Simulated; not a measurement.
# EuAs2Pd2: which magnetic order is lowest

Wanted: the moments of EuAs2Pd2 and the energy of each order that was tried.

Main program and level: unnamed code; LDA with U = 6 eV on Eu f; plane-wave spin-polarised DFT, collinear, default PAW files, self-consistent single point.

## Step 1: Set-up

It takes space group Cm (No. 8, monoclinic). Conventional cell: a = 11.061 Å, b = 4.400 Å, c = 4.447 Å, α = 90.00°, β = 111.66°, γ = 90.00°. Nearest to Eu lie 8 Pd at 3.33 to 3.50 Å and 10 As at 3.33 to 3.88 Å. Nearest to As lie 4 Pd at 2.55 to 2.59 Å and 1 As at 2.57 Å and 5 Eu at 3.35 to 3.88 Å. As has 4 Pd at 2.54 to 2.58 Å and 1 As at 2.57 Å and 5 Eu at 3.33 to 3.84 Å nearest. Nearest to Pd lie 4 As at 2.54 to 2.58 Å and 4 Pd at 3.11 to 3.14 Å and 4 Eu at 3.35 to 3.45 Å. Nearest to Pd lie 4 As at 2.55 to 2.59 Å and 4 Pd at 3.11 to 3.14 Å and 4 Eu at 3.33 to 3.50 Å. Farther neighbours are not listed.

Coordinates:

```cif
data_structure
_symmetry_space_group_name_H-M 'Cm'
_symmetry_Int_Tables_number 8
_cell_length_a 11.0611
_cell_length_b 4.3996
_cell_length_c 4.4466
_cell_angle_alpha 90.000
_cell_angle_beta 111.656
_cell_angle_gamma 90.000
_cell_volume 201.12
loop_
_atom_site_label
_atom_site_type_symbol
_atom_site_symmetry_multiplicity
_atom_site_Wyckoff_symbol
_atom_site_fract_x
_atom_site_fract_y
_atom_site_fract_z
_atom_site_occupancy
Eu1 Eu 2 a 0.50027 0.50000 0.00880 1
As1 As 2 a 0.62279 0.00000 0.62726 1
As2 As 2 a 0.87345 0.50000 0.37300 1
Pd1 Pd 2 a 0.75040 0.50000 0.75428 1
Pd2 Pd 2 a 0.74816 0.00000 0.24765 1
```

## Step 2: Run 1 (ferro +)

The density is converged from the given moments; the state reached depends on that start.

All moments start parallel, the simplest order.

File input.yaml:

```yaml
crystal:
  lattice:
    - [5.530552, -2.199805, 0.0]
    - [5.530552, 2.199805, 0.0]
    - [-1.640904, 0.0, 4.132716]
  atoms:
    - { symbol: Eu, position: [0.999727, 0.999727, 0.991197], spin: 7.0 }
    - { symbol: As, position: [0.377211, 0.377211, 0.372741] }
    - { symbol: As, position: [0.626547, 0.626547, 0.627004] }
    - { symbol: Pd, position: [0.749601, 0.749601, 0.245717] }
    - { symbol: Pd, position: [0.251838, 0.251838, 0.752352] }
magnetization:
  spin_polarized: true
kpoints:
  mp_grid: { grid: [10, 10, 10] }
hamiltonian:
  xc: lda
  hubbard:
    sites: [{ species: Eu, l: f, u_eff: 6.0 }]
    projectors: ortho-atomic
scf:
  occupations: { method: fermi_dirac, width: 0.15 }
  lower_state_search: "off"
checkpoint:
  write: ground.run
  compress: false
  write_wavefunctions: false
  write_every: 100000
```

On the command line:

```
$ dft run input.yaml --threads 4 --pin off --max-ram 8192MiB --backend cpu --events-out ev --progress --plain --runs-dir out
```

Numbers of over 12 decimals in the logs are rounded to 6 here.

What it wrote:

```text
band count auto-derived: 55, from the close of a first SCF at 54 (N_el = 83.0; filled up to band 42; 54 by the electrons, moments and atoms)
Engine: dft, aarch64-unknown-linux-gnu
Pseudopotentials: kind: paw
Pseudopotential: Eu, paw, valence charge 17, recommended cutoff 420 eV (normal), Eu.paw
Pseudopotential: As, paw, valence charge 15, recommended cutoff 420 eV (normal), As.paw
Pseudopotential: Pd, paw, valence charge 18, recommended cutoff 420 eV (normal), Pd.paw
Functional definition: SPW92
  exchange = slater_x
  correlation = pw_c
Crystal: 5 atoms, lattice volume = 100.558 Å³
Basis set: ecut = 420 eV, 1979 PW (Γ)
Bands: 54, of which v1, the nominal top of the filled ones, is band 42 counted from 1 (41 counted from 0)
Symmetry: 2 space group operations
Space group: Cm (ITA 8), of the structure as read, at distance tolerance 4.7e-5 Å
Magnetic group: BNS 8.32 (UNI 39), of the structure as read, at distance tolerance 4.7e-5 Å
k-points: 282 of 1000 (time reversal used)
Non-local potential: Eu, projectors of the file, l = 0: 3, l = 1: 2, l = 2: 2, l = 3: 3
Non-local potential: As, projectors of the file, l = 0: 2, l = 1: 2, l = 2: 3, l = 3: 1
Non-local potential: Pd, projectors of the file, l = 0: 2, l = 1: 2, l = 2: 2, l = 3: 1
PAW form: soft (Blöchl's): semilocal exchange-correlation on the pseudo side does not see the compensation charge
PAW frozen core: Eu, regenerated for the run's functional, and the local potential with it (the file was generated under x = pbe(κ = 0.804, μ = 0.219515), c = pbe(β = 0.066725))
PAW frozen core: As, regenerated for the run's functional, and the local potential with it (the file was generated under x = pbe(κ = 0.804, μ = 0.219515), c = pbe(β = 0.066725))
PAW frozen core: Pd, regenerated for the run's functional, and the local potential with it (the file was generated under x = pbe(κ = 0.804, μ = 0.219515), c = pbe(β = 0.066725))
PAW one-centre angular grid: Eu, 590 points (default); XC on 64 Gauss nodes
PAW one-centre angular grid: As, 590 points (default); XC on 64 Gauss nodes
PAW one-centre angular grid: Pd, 590 points (default); XC on 64 Gauss nodes
Initial density: superposition of atomic densities (chi_scale 0.1, normalization cell)
Starting moments: Σ|m| = 7 μB on 1 of 5 sites
Initial wavefunctions: pseudopotential atomic-orbital guess
Functional: x = slater, c = lda
SCF iter   1: F=—  HF=-31812.243497 eV  |F-HF|=—  |Δ(HF+E_count)|=         —  Δρ=2.31e-1 (↑2.31e-1 ↓1.80e-1)  dr2=7.62e1  dr2_m=2.99e1  M=7.828 μB ∫|m|=8.014 μB  β_m=1.00  ethr=3.10e-3  ⟨swp⟩=5.6  Hψ=100299  notcnv=0
preconditioner: auto → Kerker (q_TF=auto, 2.642 Å⁻¹)  [metal: Δε(μ)=0.000 eV  Ē_g=9.219 eV  σ=0.150 eV  W_gap=0.00  n_scr=32 (ndim 8)  ℏωp=24.8 eV  f_vac=0.000  D(μ)=5.37/eV (n_scr^D=42)]
spin=Collinear: Kerker preconditioning applied to the charge; magnetization (m = ρ↑ − ρ↓) channel mixes plain (no charge-response kernel on spin).
SCF iter   2: F=—  HF=-31797.921171 eV  |F-HF|=—  |Δ(HF+E_count)|=    1.43e1  Δρ=4.30e-2 (↑4.30e-2 ↓2.40e-2)  dr2=2.66e0  dr2_m=6.33e-1  M=7.144 μB ∫|m|=7.354 μB  β_m=1.00  ethr=3.10e-3  ⟨swp⟩=3.6  Hψ=82835  notcnv=0
SCF iter   3: F=—  HF=-31800.817890 eV  |F-HF|=—  |Δ(HF+E_count)|=    2.90e0  Δρ=2.06e-2 (↑2.06e-2 ↓1.26e-2)  dr2=9.13e-1  dr2_m=4.96e-2  M=7.065 μB ∫|m|=7.227 μB  β_m=1.00  ethr=3.10e-3  ⟨swp⟩=2.3  Hψ=49387  notcnv=0  defer=1611
SCF iter   4: F=—  HF=-31802.708407 eV  |F-HF|=—  |Δ(HF+E_count)|=    1.89e0  Δρ=1.56e-2 (↑1.56e-2 ↓5.56e-3)  dr2=2.82e-1  dr2_m=4.88e-2  M=6.985 μB ∫|m|=7.117 μB  β_m=0.30  ethr=1.10e-3  ⟨swp⟩=3.9  Hψ=72405  notcnv=0  defer=1835
SCF iter   5: F=—  HF=-31804.756388 eV  |F-HF|=—  |Δ(HF+E_count)|=    2.05e0  Δρ=4.19e-3 (↑3.10e-3 ↓4.19e-3)  dr2=6.08e-2  dr2_m=3.58e-3  M=7.030 μB ∫|m|=7.156 μB  β_m=1.00  ethr=3.40e-4  ⟨swp⟩=2.4  Hψ=51361  notcnv=0  defer=1826
SCF iter   6: F=—  HF=-31805.408451 eV  |F-HF|=—  |Δ(HF+E_count)|=   6.52e-1  Δρ=2.86e-3 (↑2.86e-3 ↓1.95e-3)  dr2=3.50e-2  dr2_m=5.28e-4  M=7.029 μB ∫|m|=7.146 μB  β_m=1.00  ethr=7.33e-5  ⟨swp⟩=2.2  Hψ=52990  notcnv=0  defer=1822
SCF iter   7: F=—  HF=-31805.648052 eV  |F-HF|=—  |Δ(HF+E_count)|=   2.40e-1  Δρ=1.08e-3 (↑1.06e-3 ↓1.08e-3)  dr2=6.66e-3  dr2_m=1.43e-4  M=7.019 μB ∫|m|=7.133 μB  β_m=1.00  ethr=4.22e-5  ⟨swp⟩=2.2  Hψ=50247  notcnv=0  defer=1828
SCF iter   8: F=—  HF=-31805.748879 eV  |F-HF|=—  |Δ(HF+E_count)|=   1.01e-1  Δρ=1.58e-3 (↑1.58e-3 ↓4.01e-4)  dr2=1.65e-3  dr2_m=7.05e-4  M=7.012 μB ∫|m|=7.125 μB  β_m=0.30  ethr=8.03e-6  ⟨swp⟩=2.1  Hψ=54409  notcnv=0  defer=1829
Mixer restart at iter 8: flushing history
spin-set hold released at iteration 8 (site moments contracting): the magnetisation degrees of freedom join the quasi-Newton model from the next iteration; the mixer history was flushed
SCF iter   9: F=—  HF=-31805.796021 eV  |F-HF|=—  |Δ(HF+E_count)|=   4.71e-2  Δρ=7.77e-4 (↑7.77e-4 ↓4.70e-4)  dr2=2.76e-4  dr2_m=2.84e-4  M=7.014 μB ∫|m|=7.126 μB  β_m=0.65  ethr=1.99e-6  ⟨swp⟩=2.0  Hψ=45490  notcnv=0  defer=1825
SCF iter  10: F=—  HF=-31805.845047 eV  |F-HF|=—  |Δ(HF+E_count)|=   4.90e-2  Δρ=1.63e-3 (↑1.63e-3 ↓3.06e-4)  dr2=1.79e-3  dr2_m=7.96e-4  M=7.012 μB ∫|m|=7.121 μB  β_m=0.51  ethr=3.32e-7  ⟨swp⟩=3.0  Hψ=60578  notcnv=0  defer=1825
SCF iter  11: F=—  HF=-31805.844016 eV  |F-HF|=—  |Δ(HF+E_count)|=   1.03e-3  Δρ=2.75e-4 (↑2.75e-4 ↓2.45e-4)  dr2=7.83e-6  dr2_m=6.05e-5  M=7.016 μB ∫|m|=7.124 μB  β_m=0.75  ethr=3.32e-7  ⟨swp⟩=2.3  Hψ=49193  notcnv=0  defer=1825
SCF iter  12: F=—  HF=-31805.844047 eV  |F-HF|=—  |Δ(HF+E_count)|=   3.12e-5  Δρ=8.76e-5 (↑8.76e-5 ↓7.29e-5)  dr2=2.44e-6  dr2_m=5.49e-6  M=7.016 μB ∫|m|=7.125 μB  β_m=0.88  ethr=9.43e-9  ⟨swp⟩=2.2  Hψ=49082  notcnv=0  defer=1827
SCF iter  13: F=—  HF=-31805.844049 eV  |F-HF|=—  |Δ(HF+E_count)|=   1.48e-6  Δρ=8.25e-6 (↑7.83e-6 ↓8.25e-6)  dr2=5.23e-7  dr2_m=5.07e-10  M=7.016 μB ∫|m|=7.125 μB  β_m=0.94  ethr=2.94e-9  ⟨swp⟩=2.2  Hψ=46666  notcnv=0  defer=1827
SCF iter  14: F=-31805.844049 eV  HF=-31805.844049 eV  |F-HF|=6.34e-8  |Δ(HF+E_count)|=   6.11e-8  Δρ=4.15e-6 (↑3.71e-6 ↓4.15e-6)  dr2=6.86e-8  dr2_m=5.01e-10  M=7.016 μB ∫|m|=7.125 μB  ethr=1.20e-10  ⟨swp⟩=8.1  Hψ=129831  notcnv=0
SCF 1, on 54 bands, converged in 14 iterations: F = -31805.844049 eV; the run's SCF on all bands comes behind
  greatest PAW one-centre occupation: 1.000 electrons in one spin orbital (limit 2), on the Eu atom at site 0 (counted from 0), in its partial waves of l = 0
The result of the SCF on 54 bands, without forces or a stress, told ahead of the SCF on all bands, whose result is the run's:
SCF converged after 14 iterations
Magnetization: 7.0163 μB (45.0082 up, 37.9918 down)
Absolute magnetization: 7.1236 μB (∫|ρ↑−ρ↓|, with the PAW one-centre terms)
Spin contamination: 0.1520 ħ² per cell (⟨S²⟩ above its minimum at these occupations)
Per-site moments (μB) at R_I (Å): [(6.924086, 1.373706), (-0.013130, 1.051671), (-0.012629, 1.046014), (-0.00923328, 1.046014), (-0.00919949, 1.051671)]
Free energy (F): -31805.844049 eV
Harris-Foulkes:  -31805.844049 eV  (|F-HF|=6.34e-8)
Internal energy: -31805.684202 eV  (E = F + TS)
E sigma→0 (E₀):  -31805.764125 eV
Entropy (-TS):   -0.159847 eV (-31.969 meV/atom)
Fermi energy:    14.115168 eV
--- Per-component energies (eV) ---
  E_band       = -819.244987
  E_kinetic    = 1585.922657
  E_local      = -9571.932069  (includes V_loc(G=0)·N_el)
  E_nonlocal   = -393.840012
  E_hartree    = 4406.603169
  E_xc         = -668.236613
  E_vxc        = -783.537998  (∫ρ·V_xc dr)
  E_hubbard    = 0.186147  (on-site DFT+U / exact-exchange correction)
  E_vhub       = -20.496778  (the Hubbard potential's part of the band-sum identity)
  E_paw        = -16949.629907  (= ΣΔE_a)
  E_vpaw       = -448.550334  (= ΣTr[D̂ρ^β])
  E_aug_tail   = 0.000410  (compensation charges beyond the density's cutoff)
  E_ewald      = -10221.404801
  E_core_change = 6.646816  (= ΣΔE_core)
  E_smearing   = -0.159847  (= −TS)
  E_closure    = 0.000000  (closes the sum)
  Σ components = -31805.844049   (vs F -31805.844049, Δ=0.00e0)
--- Band table (eV; the first three rows and the last of 564) ---
  k-point 0 ↑: bands = [... 38 lower, 12.4696, 12.4732, 12.5137, 12.5832, 12.5970, 12.7590, 14.4553, 14.8240, ... 8 higher]
  k-point 1 ↑: bands = [... 38 lower, 12.4414, 12.4567, 12.4841, 12.4847, 12.5662, 13.1036, 14.0726, 14.7525, ... 8 higher]
  k-point 2 ↑: bands = [... 38 lower, 12.4467, 12.4596, 12.4786, 12.5289, 12.5377, 13.4874, 13.7521, 14.6147, ... 8 higher]
  k-point 281 ↓: bands = [... 38 lower, 15.4139, 15.5100, 16.8668, 17.3089, 18.0029, 18.6914, 19.2611, 20.3864, ... 8 higher]
Bands: 55, of which v1, the nominal top of the filled ones, is band 42 counted from 1 (41 counted from 0)
Initial density: handed on by an earlier stage of this run
Starting moments: Σ|m| = 7 μB on 1 of 5 sites; this step starts from the density that it was given
iter 1 solved again at ethr=2.65e-8 eV; its pass at ethr=3.10e-3 eV (dr2=2.20e-5 eV) is discarded
SCF iter   1: F=—  HF=-31805.844049 eV  |F-HF|=—  |Δ(HF+E_count)|=         —  Δρ=4.16e-6 (↑3.83e-6 ↓4.16e-6)  dr2=6.88e-8  dr2_m=5.42e-10  M=7.016 μB ∫|m|=7.125 μB  β_m=0.30  ethr=2.65e-8  ⟨swp⟩=3.9  Hψ=215901  notcnv=0
preconditioner: auto → Kerker (q_TF=auto, 2.642 Å⁻¹)  [metal: Δε(μ)=0.001 eV  Ē_g=10.772 eV  σ=0.150 eV  W_gap=0.00  n_scr=32 (ndim 8)  ℏωp=24.8 eV  f_vac=0.000  D(μ)=2.10/eV (n_scr^D=10)]
spin=Collinear: Kerker preconditioning applied to the charge; magnetization (m = ρ↑ − ρ↓) channel mixes plain (no charge-response kernel on spin).
SCF iter   2: F=-31805.844049 eV  HF=-31805.844049 eV  |F-HF|=9.04e-9  |Δ(HF+E_count)|=   6.27e-8  Δρ=2.12e-6 (↑1.69e-6 ↓2.12e-6)  dr2=1.62e-8  dr2_m=1.41e-10  M=7.016 μB ∫|m|=7.125 μB  ethr=8.29e-11  ⟨swp⟩=8.0  Hψ=110772  notcnv=0
SCF 2 converged in 2 iterations: F = -31805.844049 eV  dr2 = 1.62e-8
SCF converged after 16 iterations (14 of them on 54 bands)
Magnetization: 7.0163 μB (45.0082 up, 37.9918 down)
Absolute magnetization: 7.1236 μB (∫|ρ↑−ρ↓|, with the PAW one-centre terms)
Spin contamination: 0.1520 ħ² per cell (⟨S²⟩ above its minimum at these occupations)
Per-site moments (μB) at R_I (Å): [(6.924084, 1.373706), (-0.013130, 1.051671), (-0.012629, 1.046014), (-0.00923339, 1.046014), (-0.00919959, 1.051671)]
Free energy (F): -31805.844049 eV
Harris-Foulkes:  -31805.844049 eV  (|F-HF|=9.04e-9)
Internal energy: -31805.684200 eV  (E = F + TS)
E sigma→0 (E₀):  -31805.764124 eV
Entropy (-TS):   -0.159849 eV (-31.970 meV/atom)
Fermi energy:    14.115195 eV
--- Per-component energies (eV) ---
  E_band       = -819.243940
  E_kinetic    = 1585.921378
  E_local      = -9571.919691  (includes V_loc(G=0)·N_el)
  E_nonlocal   = -393.844915
  E_hartree    = 4406.593871
  E_xc         = -668.236903
  E_vxc        = -783.538360  (∫ρ·V_xc dr)
  E_hubbard    = 0.186152  (on-site DFT+U / exact-exchange correction)
  E_vhub       = -20.496768  (the Hubbard potential's part of the band-sum identity)
  E_paw        = -16949.626517  (= ΣΔE_a)
  E_vpaw       = -448.548469  (= ΣTr[D̂ρ^β])
  E_aug_tail   = 0.000410  (compensation charges beyond the density's cutoff)
  E_ewald      = -10221.404801
  E_core_change = 6.646816  (= ΣΔE_core)
  E_smearing   = -0.159849  (= −TS)
  E_closure    = -0.000000  (closes the sum)
  Σ components = -31805.844049   (vs F -31805.844049, Δ=0.00e0)
--- Band table (eV; the first three rows and the last of 564) ---
  k-point 0 ↑: bands = [... 38 lower, 12.4696, 12.4733, 12.5137, 12.5832, 12.5970, 12.7591, 14.4553, 14.8241, ... 9 higher]
  k-point 1 ↑: bands = [... 38 lower, 12.4414, 12.4567, 12.4841, 12.4848, 12.5662, 13.1036, 14.0726, 14.7525, ... 9 higher]
  k-point 2 ↑: bands = [... 38 lower, 12.4468, 12.4597, 12.4786, 12.5290, 12.5378, 13.4875, 13.7522, 14.6147, ... 9 higher]
  k-point 281 ↓: bands = [... 38 lower, 15.4139, 15.5100, 16.8669, 17.3089, 18.0029, 18.6914, 19.2611, 20.3864, ... 9 higher]
Occupation matrices written to <dir>
```

Elapsed: 3.8 min, on 4 threads of Arm Neoverse V1, shared host; peak memory 2.4 GiB.

Site moment by atom:

```
atom  site moment (μB)
 Eu1              6.92
 As2             -0.01
 As3             -0.01
 Pd4             -0.01
 Pd5             -0.01
```

The run ends ferromagnetic, with moments up to 6.92 μB.

(Continued in part 2 of 2.)

[Logs and program files are shortened in this print: banners, set-up blocks, solver, clock and traceback lines can be left out without a mark of their own.]

[Logs are printed without paths, hosts, clocks, repeated set-up lines and the standing remarks that a program may print on its own settings, such as how far it seeks lower states.]

[Hosts, paths, dates, database ids (printed as entryN), source tags and the programs' standing remarks are cut or masked in the printed files.]

[Where a cell is said to come from a database of computed structures, the database is the Materials Project.]
